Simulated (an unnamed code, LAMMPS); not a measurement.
**Glassy 75SiO2-10Al2O3-5Li2O-5CaO-5Cr2O3 (mol %) (130 atoms): a single point**

Wanted: forces, charges and levels of glassy 75SiO2-10Al2O3-5Li2O-5CaO-5Cr2O3 (mol %) (130 atoms).

Main program and level: unnamed code; Kohn-Sham DFT, LDA, PAW (set soft_2), plane waves.

## 1. Set-up

The cell holds 130 atoms: 30 Si, 8 Al, 4 Li, 2 Ca, 4 Cr and 82 O. Cell: a = 11.878 Å, b = 11.878 Å, c = 11.878 Å, α = 90.0°, β = 90.0°, γ = 90.0°. 130 atoms (30 Si, 8 Al, 4 Li, 2 Ca, 4 Cr, 82 O) placed at random at 2.52 g/cm³, melted at 4000 K for 10 ps at fixed volume with the Morse and Coulomb pair potential with partial charges (Pedone, Malavasi, Menziani, Cormack and Segre, J. Phys. Chem. B 110, 11780 (2006)). Quenched from 4000 K to 300 K at 100 K/ps and fixed volume, held 10 ps at zero pressure, then minimised at fixed cell.

Limits known from the start: The quench rate of 100 K/ps is orders of magnitude faster than experiment, which tends to freeze in extra defects. The network of bonds at the start is that of the classical potential that made the cell, and needn't be the one that DFT or experiment would give. Without a Hubbard term or exact exchange, open shells on Cr are likely too delocalised. Sampling is at Γ alone, for a cell whose shortest periodic width is 12 Å.

## 2. The classical run that made the cell

A classical potential supplies the starting structure, since it reaches far longer times than DFT.

This step: classical MD, Morse and Coulomb pair potential with partial charges (Pedone, Malavasi, Menziani, Cormack and Segre, J. Phys. Chem. B 110, 11780 (2006)) (LAMMPS 22 Jul 2025 - Update 4).

The input, in.lmp:

```
# melt-quench of Si30Al8Li4Ca2Cr4O82
units metal
atom_style charge
boundary p p p
region box block 0 12.0966 0 12.0966 0 12.0966
create_box 6 box
mass 1 28.0850   # Si
mass 2 26.9815   # Al
mass 3 6.9400   # Li
mass 4 40.0780   # Ca
mass 5 51.9961   # Cr
mass 6 15.9990   # O
create_atoms 1 random 30 802403 NULL overlap 1.5 maxtry 2000
create_atoms 2 random 8 802410 NULL overlap 1.5 maxtry 2000
create_atoms 3 random 4 802417 NULL overlap 1.5 maxtry 2000
create_atoms 4 random 2 802424 NULL overlap 1.5 maxtry 2000
create_atoms 5 random 4 802431 NULL overlap 1.5 maxtry 2000
create_atoms 6 random 82 802438 NULL overlap 1.5 maxtry 2000
pair_style hybrid/overlay pedone 5.5 coul/long 8.0
pair_coeff * * coul/long
pair_coeff 1 6 pedone 0.340554 2.006700 2.100000 1   # Si-O
pair_coeff 2 6 pedone 0.361581 1.900442 2.164818 0.9   # Al-O
pair_coeff 3 6 pedone 0.001114 3.429506 2.681360 1   # Li-O
pair_coeff 4 6 pedone 0.030211 2.241334 2.923245 5   # Ca-O
pair_coeff 5 6 pedone 0.399561 1.785079 2.340810 1   # Cr-O
pair_coeff 6 6 pedone 0.042395 1.379316 3.618701 22   # O-O
set type 1 charge 2.4
set type 2 charge 1.8
set type 3 charge 0.6
set type 4 charge 1.2
set type 5 charge 1.8
set type 6 charge -1.2
kspace_style pppm 1.0e-4
neigh_modify delay 0 every 1 check yes
# [... 22 lines left out ...]
thermo 1666
fix md all npt temp 300 300 0.2 iso 0 0 2
run 5000 post no
unfix md
thermo 100
min_style cg
minimize 0 1e-3 2000 20000
write_dump all custom glass.dump id type xs ys zs modify sort id
```

Command:

```sh
lmp -in in.lmp -log none -nocite
```

Numbers of over 12 decimals in the logs are rounded to 6 here.

The program printed:

```text
LAMMPS (22 Jul 2025 - Update 4)
Created orthogonal box = (0 0 0) to (12.0966 12.0966 12.0966)
Created 30 atoms
Created 8 atoms
Created 4 atoms
Created 2 atoms
Created 4 atoms
Created 82 atoms
PPPM initialization ...
  G vector (1/distance) = 0.39310738
  grid = 15 15 15
  estimated relative force accuracy = 3.5207147e-05
   Step          Time           Temp          PotEng         Press         Density
         0   0              0             -3.3827624      494844.74      2.5200012
        88   0.176          0             -15.592637     -31662.27       2.5200012
Minimization stats:
  Stopping criterion = energy tolerance
  Energy initial, next-to-last, final =
     -3.38276240197782  -15.5912051398666  -15.5926369810791
  Force two-norm initial, final = 353.63295 2.6046757
  Iterations, force evaluations = 88 108
   Step          Time           Temp          PotEng         Press         Density
         0   0              4000          -15.592637      8585.6535      2.5200012
       500   1              2133.6856     -15.382117      4224.9239      2.5200012
      1000   2              1777.191      -15.453781      14910.876      2.5200012
[... 3 lines left out ...]
      2499   4.998          4281.0549     -15.074689      5280.6296      2.5200012
      3332   6.664          4095.5584     -15.137225      15693.674      2.5200012
      4165   8.33           4138.3027     -15.135593      7611.6226      2.5200012
      4998   9.996          3881.1167     -15.149417      48129.307      2.5200012
      5831   11.662         3997.8196     -15.069233      19491.645      2.5200012
[... 1 line left out ...]
   Step          Time           Temp          PotEng         Press         Density
[... 12 lines left out ...]
   Step          Time           Temp          PotEng         Press         Density
[... 3 lines left out ...]
     28322   56.644         325.43717     -15.760358     -737.79008      2.6327228
     29500   59             326.00732     -15.758321      6237.468       2.6614917
   Step          Time           Temp          PotEng         Press         Density
     29500   59             326.00732     -15.758253      6293.5961      2.6614917
     29518   59.036         326.00732     -15.795694      8244.7202      2.6614917
Minimization stats:
  Stopping criterion = linesearch alpha is zero
  Energy initial, next-to-last, final =
     -15.7582525986168  -15.7956944629348  -15.7956944629348
  Force two-norm initial, final = 15.14924 0.44822454
  Iterations, force evaluations = 18 67
```

## 3. Plane-wave single point

The electrons are solved once, with the atoms held.

The input, input.yaml:

```yaml
crystal:
  lattice:
    - [11.87832, 0.0, 0.0]
    - [0.0, 11.87832, 0.0]
    - [0.0, 0.0, 11.87832]
  atoms:
    - { symbol: Si, position: [0.29826, 0.17481, 0.48927] }
    - { symbol: Si, position: [0.9918, 0.67711, 0.15533] }
    - { symbol: Si, position: [0.52632, 0.76932, 0.78697] }
    - { symbol: Si, position: [0.64241, 0.23318, 0.69343] }
    - { symbol: Si, position: [0.91194, 0.34353, 0.96088] }
    - { symbol: Si, position: [0.32658, 0.45459, 0.77914] }
    - { symbol: Si, position: [0.50333, 0.28943, 0.89355] }
    - { symbol: Si, position: [0.05209, 0.13366, 0.5516] }
    - { symbol: Si, position: [0.68904, 0.27708, 0.3551] }
    - { symbol: Si, position: [0.78732, 0.92169, 0.38631] }
    - { symbol: Si, position: [0.97947, 0.93382, 0.6874] }
    - { symbol: Si, position: [0.26683, 0.56298, 0.31137] }
    - { symbol: Si, position: [0.4243, 0.79902, 0.44626] }
    - { symbol: Si, position: [0.96266, 0.73784, 0.41592] }
    - { symbol: Si, position: [0.31589, 0.59172, 0.55952] }
    - { symbol: Si, position: [0.79433, 0.73892, 0.99199] }
    - { symbol: Si, position: [0.72801, 0.50518, 0.90675] }
    - { symbol: Si, position: [0.5649, 0.9046, 0.27396] }
    - { symbol: Si, position: [0.76018, 0.97547, 0.04564] }
    - { symbol: Si, position: [0.10008, 0.03756, 0.89818] }
    - { symbol: Si, position: [0.373, 0.96215, 0.61721] }
    - { symbol: Si, position: [0.37286, 0.95348, 0.09687] }
    - { symbol: Si, position: [0.1723, 0.81781, 0.0144] }
    - { symbol: Si, position: [0.90154, 0.30765, 0.69315] }
    - { symbol: Si, position: [0.29521, 0.1815, 0.22358] }
    - { symbol: Si, position: [0.63115, 0.50691, 0.435] }
    - { symbol: Si, position: [0.96448, 0.99347, 0.20752] }
    - { symbol: Si, position: [0.51787, 0.58663, 0.22706] }
    - { symbol: Si, position: [0.69014, 0.5968, 0.67727] }
    - { symbol: Si, position: [0.36314, 0.06442, 0.85516] }
    - { symbol: Al, position: [0.1524, 0.80075, 0.58474] }
    - { symbol: Al, position: [0.27754, 0.71187, 0.78336] }
    [... 92 atom lines left out ...]
    - { symbol: O, position: [0.22639, 0.45883, 0.24289] }
    - { symbol: O, position: [0.99295, 0.33756, 0.28391] }
    - { symbol: O, position: [0.72812, 0.50602, 0.77038] }
    - { symbol: O, position: [0.91673, 0.41987, 0.627] }
    - { symbol: O, position: [0.87616, 0.70432, 0.08623] }
    - { symbol: O, position: [0.97433, 0.73466, 0.27855] }
magnetization:
  spin_polarized: true
kpoints:
  mp_grid: { grid: [1, 1, 1] }
hamiltonian:
  xc: lda
scf:
  occupations: { method: fermi_dirac, width: 0.025 }
output:
  forces: true
  stress: true
  populations: true
  dos:
    method: { smearing: { sigma: 0.15 } }
    de: 0.1
    projected: { site_lists: { Al: [Al], Ca: [Ca], Cr: [Cr], Li: [Li], O: [O] } }
  eigenvalues: true
  write_density: true
  write_potential: true
  volumetric_format: npy
```

Command:

```sh
dft run input.yaml --threads 8 --pin off --max-ram 15872MiB --backend cpu --events-out ev --progress --plain --runs-dir out
```

The program printed:

```text
Engine: dft, aarch64-unknown-linux-gnu
Pseudopotentials: kind: paw
Pseudopotential: Si, paw, valence charge 4, recommended cutoff 420 eV (normal), Si.paw
Pseudopotential: Al, paw, valence charge 3, recommended cutoff 420 eV (normal), Al.paw
Pseudopotential: Li, paw, valence charge 3, recommended cutoff 420 eV (normal), Li.paw
Pseudopotential: Ca, paw, valence charge 10, recommended cutoff 420 eV (normal), Ca.paw
Pseudopotential: Cr, paw, valence charge 14, recommended cutoff 420 eV (normal), Cr.paw
Pseudopotential: O, paw, valence charge 6, recommended cutoff 420 eV (normal), O.paw
[... 3 lines on functional and potentials left out ...]
Crystal: 130 atoms, lattice volume = 1675.965 Å³
Basis set: ecut = 420 eV, 32675 PW (Γ)
Bands: 498, of which v1, the nominal top of the filled ones, is band 362 counted from 1 (361 counted from 0)
Symmetry: 1 space group operations
Space group: P1 (ITA 1), of the structure as read, at distance tolerance 1.2e-4 Å
Magnetic group: BNS 1.1 (UNI 1), of the structure as read, at distance tolerance 1.2e-4 Å
k-points: 1
[... 18 lines on functional and potentials left out ...]
Initial density: superposition of atomic densities (chi_scale 0.1, normalization cell, long waves kept (reshape's long-wave potential 0.75 eV rms))
Starting moments: Σ|m| = 12 μB on 4 of 130 sites
Initial wavefunctions: pseudopotential atomic-orbital guess
Functional: x = slater, c = lda
SCF iter   1: F=—  HF=-85752.681631 eV  |F-HF|=—  |Δ(HF+E_count)|=         —  Δρ=7.43e-2 (↑6.68e-2 ↓7.43e-2)  dr2=5.49e2  dr2_m=2.83e0  M=11.275 μB ∫|m|=13.843 μB  β_m=0.30  ethr=3.10e-3  ⟨swp⟩=10.5  Hψ=5497  notcnv=0  defer=198
preconditioner: auto → Kerker (q_TF=auto, 2.372 Å⁻¹)  [metal: Δε(μ)=0.019 eV  Ē_g=15.456 eV  σ=0.025 eV  W_gap=0.18  n_scr=388 (ndim 8)  ℏωp=23.4 eV  f_vac=0.068  D(μ)=30.50/eV (n_scr^D=170)]
spin=Collinear: Kerker preconditioning applied to the charge; magnetization (m = ρ↑ − ρ↓) channel mixes plain (no charge-response kernel on spin).
SCF iter   2: F=—  HF=-85720.548064 eV  |F-HF|=—  |Δ(HF+E_count)|=    3.21e1  Δρ=7.24e-2 (↑7.24e-2 ↓3.69e-2)  dr2=2.52e2  dr2_m=9.97e0  M=11.998 μB ∫|m|=12.477 μB  β_m=0.30  ethr=3.10e-3  ⟨swp⟩=3.0  Hψ=2610  notcnv=0  defer=245
preconditioner: auto → Resta (q_TF=auto, 2.372 Å⁻¹)  ε∞=3.3  [insulator: Δε(μ)=0.293 eV  Ē_g=15.407 eV  σ=0.025 eV  W_gap=0.99  n_scr=388 (ndim 8)  ℏωp=23.4 eV  f_vac=0.068  D(μ)=0.32/eV (n_scr^D=0)  ε∞_Penn≈3.3]
spin=Collinear: Resta preconditioning applied to the charge; magnetization (m = ρ↑ − ρ↓) channel mixes plain (no charge-response kernel on spin).
SCF iter   3: F=—  HF=-85712.846684 eV  |F-HF|=—  |Δ(HF+E_count)|=    7.70e0  Δρ=8.71e-2 (↑8.71e-2 ↓6.95e-2)  dr2=6.28e2  dr2_m=2.39e1  M=2.000 μB ∫|m|=4.145 μB  β_m=0.30  ethr=3.10e-3  ⟨swp⟩=4.0  Hψ=2299  notcnv=0  defer=244
SCF iter   4: F=—  HF=-85696.526466 eV  |F-HF|=—  |Δ(HF+E_count)|=    1.63e1  Δρ=6.18e-2 (↑6.18e-2 ↓5.53e-2)  dr2=4.00e2  dr2_m=4.93e0  M=5.966 μB ∫|m|=8.645 μB  β_m=0.30  ethr=3.10e-3  ⟨swp⟩=5.0  Hψ=2379  notcnv=0  defer=256
SCF iter   5: F=—  HF=-85707.213747 eV  |F-HF|=—  |Δ(HF+E_count)|=    1.07e1  Δρ=7.76e-2 (↑6.95e-2 ↓7.76e-2)  dr2=5.89e2  dr2_m=9.14e0  M=2.000 μB ∫|m|=3.468 μB  β_m=0.30  ethr=3.10e-3  ⟨swp⟩=4.0  Hψ=1912  notcnv=0  defer=252
SCF iter   6: F=—  HF=-85677.750075 eV  |F-HF|=—  |Δ(HF+E_count)|=    2.95e1  Δρ=3.79e-2 (↑3.79e-2 ↓3.31e-2)  dr2=1.54e2  dr2_m=2.07e0  M=6.001 μB ∫|m|=6.742 μB  β_m=0.30  ethr=3.10e-3  ⟨swp⟩=3.0  Hψ=1905  notcnv=0  defer=251
SCF iter   7: F=—  HF=-85686.112396 eV  |F-HF|=—  |Δ(HF+E_count)|=    8.36e0  Δρ=6.86e-2 (↑6.86e-2 ↓4.40e-2)  dr2=3.59e2  dr2_m=8.73e0  M=2.933 μB ∫|m|=3.802 μB  β_m=0.30  ethr=3.10e-3  ⟨swp⟩=3.0  Hψ=1904  notcnv=0  defer=248
SCF iter   8: F=—  HF=-85675.986580 eV  |F-HF|=—  |Δ(HF+E_count)|=    1.01e1  Δρ=4.53e-2 (↑4.53e-2 ↓3.09e-2)  dr2=1.74e2  dr2_m=3.29e0  M=7.513 μB ∫|m|=7.924 μB  β_m=0.30  ethr=3.10e-3  ⟨swp⟩=2.5  Hψ=1867  notcnv=0  defer=250
SCF iter   9: F=—  HF=-85676.028076 eV  |F-HF|=—  |Δ(HF+E_count)|=   4.15e-2  Δρ=4.44e-2 (↑4.44e-2 ↓3.93e-2)  dr2=2.10e2  dr2_m=3.77e0  M=5.511 μB ∫|m|=6.182 μB  β_m=0.30  ethr=3.10e-3  ⟨swp⟩=2.5  Hψ=1522  notcnv=0  defer=249
SCF iter  10: F=—  HF=-85675.221459 eV  |F-HF|=—  |Δ(HF+E_count)|=   8.07e-1  Δρ=4.09e-2 (↑4.09e-2 ↓3.36e-2)  dr2=1.61e2  dr2_m=3.62e0  M=6.000 μB ∫|m|=6.577 μB  β_m=0.30  ethr=3.10e-3  ⟨swp⟩=3.0  Hψ=2046  notcnv=0  defer=246
[...]
spin-set hold released at iteration 15 (site moments contracting): the magnetisation degrees of freedom join the quasi-Newton model from the next iteration; the mixer history was flushed
[...]
SCF iter  18: F=—  HF=-85674.539989 eV  |F-HF|=—  |Δ(HF+E_count)|=   5.16e-2  Δρ=4.53e-4 (↑2.85e-4 ↓4.53e-4)  dr2=5.15e-3  dr2_m=1.19e-3  M=12.000 μB ∫|m|=12.737 μB  β_m=0.49  ethr=8.37e-6  ⟨swp⟩=3.5  Hψ=1917  notcnv=0  defer=248
SCF iter  19: F=—  HF=-85674.539650 eV  |F-HF|=—  |Δ(HF+E_count)|=   3.39e-4  Δρ=3.18e-4 (↑3.18e-4 ↓1.14e-4)  dr2=1.60e-3  dr2_m=5.06e-4  M=12.000 μB ∫|m|=12.746 μB  β_m=0.52  ethr=7.11e-7  ⟨swp⟩=2.0  Hψ=1495  notcnv=0  defer=248
SCF iter  20: F=—  HF=-85674.539582 eV  |F-HF|=—  |Δ(HF+E_count)|=   6.85e-5  Δρ=1.13e-4 (↑9.17e-5 ↓1.13e-4)  dr2=3.98e-4  dr2_m=8.40e-5  M=12.000 μB ∫|m|=12.748 μB  β_m=0.55  ethr=2.21e-7  ⟨swp⟩=2.0  Hψ=1494  notcnv=0  defer=248
SCF iter  21: F=—  HF=-85674.539611 eV  |F-HF|=—  |Δ(HF+E_count)|=   2.96e-5  Δρ=3.94e-5 (↑3.94e-5 ↓3.52e-5)  dr2=7.90e-5  dr2_m=9.12e-6  M=12.000 μB ∫|m|=12.751 μB  β_m=0.57  ethr=5.50e-8  ⟨swp⟩=2.0  Hψ=1471  notcnv=0  defer=248
SCF iter  22: F=—  HF=-85674.539652 eV  |F-HF|=—  |Δ(HF+E_count)|=   4.04e-5  Δρ=3.00e-5 (↑3.00e-5 ↓1.93e-5)  dr2=4.49e-5  dr2_m=1.90e-6  M=12.000 μB ∫|m|=12.752 μB  β_m=0.52  ethr=1.09e-8  ⟨swp⟩=2.0  Hψ=1593  notcnv=0  defer=248
SCF iter  23: F=—  HF=-85674.539654 eV  |F-HF|=—  |Δ(HF+E_count)|=   2.62e-6  Δρ=9.11e-6 (↑9.11e-6 ↓7.11e-6)  dr2=5.95e-6  dr2_m=3.23e-7  M=12.000 μB ∫|m|=12.752 μB  β_m=0.56  ethr=6.20e-9  ⟨swp⟩=2.0  Hψ=1466  notcnv=0  defer=248
SCF iter  24: F=—  HF=-85674.539659 eV  |F-HF|=—  |Δ(HF+E_count)|=   4.14e-6  Δρ=4.70e-6 (↑4.70e-6 ↓3.96e-6)  dr2=1.70e-6  dr2_m=5.90e-8  M=12.000 μB ∫|m|=12.752 μB  β_m=0.57  ethr=8.22e-10  ⟨swp⟩=2.0  Hψ=1389  notcnv=0  defer=248
SCF iter  25: F=—  HF=-85674.539660 eV  |F-HF|=—  |Δ(HF+E_count)|=   1.27e-6  Δρ=2.28e-6 (↑2.26e-6 ↓2.28e-6)  dr2=4.45e-7  dr2_m=1.79e-8  M=12.000 μB ∫|m|=12.753 μB  β_m=0.60  ethr=2.35e-10  ⟨swp⟩=2.0  Hψ=1465  notcnv=0  defer=248
SCF iter  26: F=—  HF=-85674.539660 eV  |F-HF|=—  |Δ(HF+E_count)|=   3.69e-7  Δρ=2.43e-6 (↑2.43e-6 ↓1.42e-6)  dr2=2.69e-7  dr2_m=1.14e-8  M=12.000 μB ∫|m|=12.752 μB  β_m=0.53  ethr=6.15e-11  ⟨swp⟩=2.0  Hψ=1471  notcnv=0  defer=248
SCF iter  27: F=-85674.539660 eV  HF=-85674.539660 eV  |F-HF|=1.28e-8  |Δ(HF+E_count)|=   4.27e-8  Δρ=8.92e-7 (↑8.92e-7 ↓8.74e-7)  dr2=5.05e-8  dr2_m=3.82e-9  M=12.000 μB ∫|m|=12.752 μB  ethr=1.38e-11  ⟨swp⟩=20.0  Hψ=9190  notcnv=0
SCF 1 converged in 27 iterations: F = -85674.539660 eV  dr2 = 5.05e-8
  greatest PAW one-centre occupation: 1.000 electrons in one spin orbital (limit 2), on the Cr atom at site 46 (counted from 0), in its partial waves of l = 0
SCF converged after 27 iterations
Magnetization: 12.0000 μB (368.0000 up, 356.0000 down)
Absolute magnetization: 12.7914 μB (∫|ρ↑−ρ↓|, with the PAW one-centre terms)
Spin contamination: 0.1208 ħ² per cell (⟨S²⟩ above its minimum at these occupations)
Per-site moments (μB) at R_I (Å): [(0.000653808, 0.640144), (0.000683296, 0.634376), (-1.6870804975751561e-6, 0.645567), (0.00187887, 0.648077), (0.00419858, 0.653428), [...]
Free energy (F): -85674.539660 eV
Harris-Foulkes:  -85674.539660 eV  (|F-HF|=1.28e-8)
Internal energy: -85674.539583 eV  (E = F + TS)
E sigma→0 (E₀):  -85674.539622 eV
Entropy (-TS):   -0.000077 eV (-0.001 meV/atom)
Fermi energy:    5.263901 eV
--- Per-component energies (eV) ---
  E_band       = -4692.336015
  E_kinetic    = 18113.178073
  E_local      = -57371.202880  (includes V_loc(G=0)·N_el)
  E_nonlocal   = 5307.871704
  E_hartree    = 22045.361879
  E_xc         = -8812.123904
  E_vxc        = -10454.958301  (∫ρ·V_xc dr)
  E_paw        = -36562.639714  (= ΣΔE_a)
  E_vpaw       = -4378.148611  (= ΣTr[D̂ρ^β])
  E_aug_tail   = 0.215899  (compensation charges beyond the density's cutoff)
  E_ewald      = -28408.150686
  E_core_change = 12.950046  (= ΣΔE_core)
  E_smearing   = -0.000077  (= −TS)
  E_closure    = -0.000000  (closes the sum)
  Σ components = -85674.539660   (vs F -85674.539660, Δ=0.00e0)
--- Forces (eV/Å), atoms counted from 1 ---
  atom   1  Si    -0.14182748    -0.45614100    -0.09098407
  atom   2  Si     0.05281551     1.49342119     0.18192896
  atom   3  Si     1.48953533    -1.46589208     0.04830186
  atom   4  Si    -0.64108789     1.45620474    -0.18007534
  atom   5  Si    -2.34811108     0.10049637    -1.31641932
  atom   6  Si    -0.21200701     0.58054383    -0.16500621
  atom   7  Si     0.56563515    -0.92479683    -0.81226342
  atom   8  Si    -0.36599954     0.43729524     0.20734851
  atom   9  Si    -0.45236447     0.64090280    -0.14180111
  atom  10  Si    -0.61538042    -0.28865813    -1.88211050
  atom  11  Si     1.80374373     0.37200433    -0.13950733
  atom  12  Si     1.11999203     1.80304188     1.00653105
  atom  13  Si    -1.79128992     0.78507447     0.06105361
  atom  14  Si     0.52512847     1.08251231    -1.63299583
[...]
atom 129  O      0.97798865    -0.39845839     1.45829558
  atom 130  O      0.03257098     0.23913862    -0.48141764
  max |Σ_I F_I| component: 1.63e-4 eV/Å
--- Stress (GPa, compression-positive) ---
       -0.411116       0.643167      -1.025735
        0.643166       1.732215      -0.043019
       -1.025734      -0.043019      -0.806522
  P = ⅓ Tr σ = 0.1715 GPa (1.715 kbar)
--- Band table (eV) ---
  k-point 0 ↑: bands = ["-67.7804", "-67.7416", "-67.6106", "-67.6018", [... 482 levels ...], "13.5097", "13.5316", "13.5731", "13.5928", "13.6176", "13.6724", "13.7154", "13.7238", "13.7363", "13.7810", "13.8042", "13.8598"]
  k-point 0 ↓: bands = ["-64.9805", "-64.9200", "-64.7595", "-64.7490", [... 482 levels ...], "13.5533", "13.5623", "13.6148", "13.6370", "13.6495", "13.7092", "13.7428", "13.7539", "13.7763", "13.8129", "13.8322", "13.9078"]
--- Löwdin populations: 130 sites ---
  site symbol       q [e]    m [muB]
     0     Si      2.2424     0.0025
     1     Si      2.2804     0.0135
     2     Si      2.3074     0.0001
[...]
129      O      6.7780     0.0133
  spilling = 0.012033 (of n_electrons = 724.000000)
```

Wall time 2.4 min (8 threads of Arm Neoverse N1, shared host); peak memory 4.1 GiB; 19 min of CPU time.

The program notes that the stability of the SCF solution was not settled.

Numbers from this run:

- free energy: -85674.5397 eV
- free energy per atom: -659.0349 eV/atom
- SCF cycles: 27
- pressure: 0.1715 GPa
- r.m.s. force component: 0.8563 eV/Å
- longest force: 3.267 eV/Å
- Fermi energy: 5.264 eV
- gap (highest filled to lowest empty level): 0.4408 eV
- total moment: 12 μB
- absolute moment: 12.79 μB
- spilling of the projection: 0.01203

Length of the force by element:

```
element  coordination  atoms  mean length of the force (eV/Å)  spread  least   most
     Al           all      8                            0.923   0.708  0.329   2.71
     Ca           all      2                            0.750   0.288  0.463   1.04
     Cr           all      4                             1.88   0.327   1.62   2.44
     Li           all      4                            0.523   0.178  0.239  0.691
      O           all     82                             1.25   0.692  0.246   3.27
     Si           all     30                             1.62   0.620  0.486   3.15
```

Löwdin charges by element (they lack the spilled electrons, 0.067 e an atom on average):

| element | coordination | atoms | mean charge (e) | spread | least | most |
| --- | --- | --- | --- | --- | --- | --- |
| Al | all | 8 | 1.31 | 0.0238 | 1.27 | 1.34 |
| Ca | all | 2 | 1.81 | 0.0089 | 1.81 | 1.82 |
| Cr | all | 4 | 1.30 | 0.0108 | 1.29 | 1.32 |
| Li | all | 4 | 0.810 | 0.0055 | 0.805 | 0.819 |
| O | all | 82 | -0.796 | 0.0518 | -0.994 | -0.724 |
| Si | all | 30 | 1.71 | 0.0284 | 1.64 | 1.76 |

Magnetic moments by element:

| element | coordination | atoms | mean moment (μB) | spread | least | most |
| --- | --- | --- | --- | --- | --- | --- |
| Al | all | 8 | 3.0e-4 | 3.0e-4 | 0 | 9.0e-4 |
| Ca | all | 2 | 0.0015 | 0.0013 | 2.0e-4 | 0.0029 |
| Cr | all | 4 | 2.28 | 0.0423 | 2.22 | 2.33 |
| Li | all | 4 | 3.0e-4 | 4.0e-4 | 0 | 8.0e-4 |
| O | all | 82 | 0.0025 | 0.0081 | -0.0145 | 0.0398 |
| Si | all | 30 | 8.0e-4 | 0.0012 | 0 | 0.0046 |

[end of part 1 of 2]

[Logs are printed without paths, hosts, clocks, repeated set-up lines and the standing remarks that a program may print on its own settings, such as how far it seeks lower states.]

[Hosts, paths, dates, database ids (printed as entryN), source tags and the programs' standing remarks are cut or masked in the printed files.]
